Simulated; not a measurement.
## Polymorphs of HfO2 told apart by optics

Method, alike for all: unnamed code, PBE, independent particles, without spin-orbit coupling, line width 0.1 eV (Gaussian).

Structure 1:

It takes space group Fm-3m (No. 225, cubic). The conventional cell has a = 5.115 Å, b = 5.115 Å, c = 5.115 Å, α = 90.00°, β = 90.00°, γ = 90.00°. Around Hf on site a lie 8 O at 2.21 Å. Around O on site c lie 4 Hf at 2.21 Å.

Structure 2:

It takes space group P2_1/c (No. 14, monoclinic). The conventional cell has a = 5.118 Å, b = 5.186 Å, c = 5.284 Å, α = 90.00°, β = 99.35°, γ = 90.00°. Hf on site e is surrounded by 7 O at 2.03 to 2.25 Å. O on site e is surrounded by 3 Hf at 2.03 to 2.12 Å. Around O on site e lie 4 Hf at 2.14 to 2.25 Å.

Spectrum A:

```
E (eV)  Im ε
  0.00  0.00
  0.25  0.00
  0.50  0.00
  0.75  0.00
  1.00  0.00
  1.25  0.00
  1.50  0.00
  1.75  0.00
  2.00  0.00
  2.25  0.00
  2.50  0.00
  2.75  0.00
  3.00  0.00
  3.25  0.00
  3.50  0.00
  3.75  0.00
  4.00  0.00
  4.25  0.00
  4.50  0.03
  4.75  0.30
  5.00  1.27
  5.25  1.97
  5.50  5.01
  5.75  5.81
  6.00  6.50
  6.25  5.52
  6.50  5.07
  6.75  5.74
  7.00  6.83
  7.25  7.04
  7.50  6.73
  7.75  6.22
  8.00  6.14
  8.25  5.96
  8.50  5.79
  8.75  6.08
  9.00  6.69
  9.25  6.27
  9.50  6.11
  9.75  6.94
 10.00  6.65
```

Spectrum B:

E (eV), Im ε and a bar:
```
     0.00       0.00 
     0.50       0.00 
     1.00       0.00 
     1.50       0.00 
     2.00       0.00 
     2.50       0.00 
     3.00       0.00 
     3.50       0.00 
     4.00       0.00 
     4.50       1.13 ###
     5.00       3.98 ############
     5.50       3.31 ##########
     6.00       3.51 ##########
     6.50       5.66 #################
     7.00       5.94 #################
     7.50       8.55 #########################
     8.00       9.16 ###########################
     8.50      10.16 ##############################
     9.00      10.24 ##############################
     9.50       6.67 ####################
    10.00       4.45 #############
```

Match each spectrum to its structure.

B is structure 1 (Fm-3m, 11.2 Å³ an atom): least direct gap 3.72 eV, ε∞ = 5.49 along the first axis, strongest peak along the first axis at 9.10 eV. A is structure 2 (P2_1/c, 11.5 Å³ an atom): least direct gap 4.25 eV, ε∞ = 5.14 along the first axis, strongest peak along the first axis at 7.33 eV.

Measured cost of this study's runs, whether or not they are used above (PBE, HfO2, cutoff 420 eV), on shared hosts:

| run | atoms | k-mesh | dense mesh | hardware | wall time |
| --- | --- | --- | --- | --- | --- |
| SCF and bands | 3 | 8×8×8 | – | 4 threads of Arm Neoverse V2 | 1.2 s |
| SCF and optical response | 3 | 8×8×8 | 8×8×8 | 4 threads of Arm Neoverse V2 | 5.5 s |
| SCF and bands | 12 | 4×4×4 | – | 8 threads of Arm Neoverse V1 | 7.8 s |
| SCF and optical response | 12 | 4×4×4 | 4×4×4 | 8 threads of Arm Neoverse V1 | 78 s |

[Logs are printed without paths, hosts, clocks, repeated set-up lines and the standing remarks that a program may print on its own settings, such as how far it seeks lower states.]
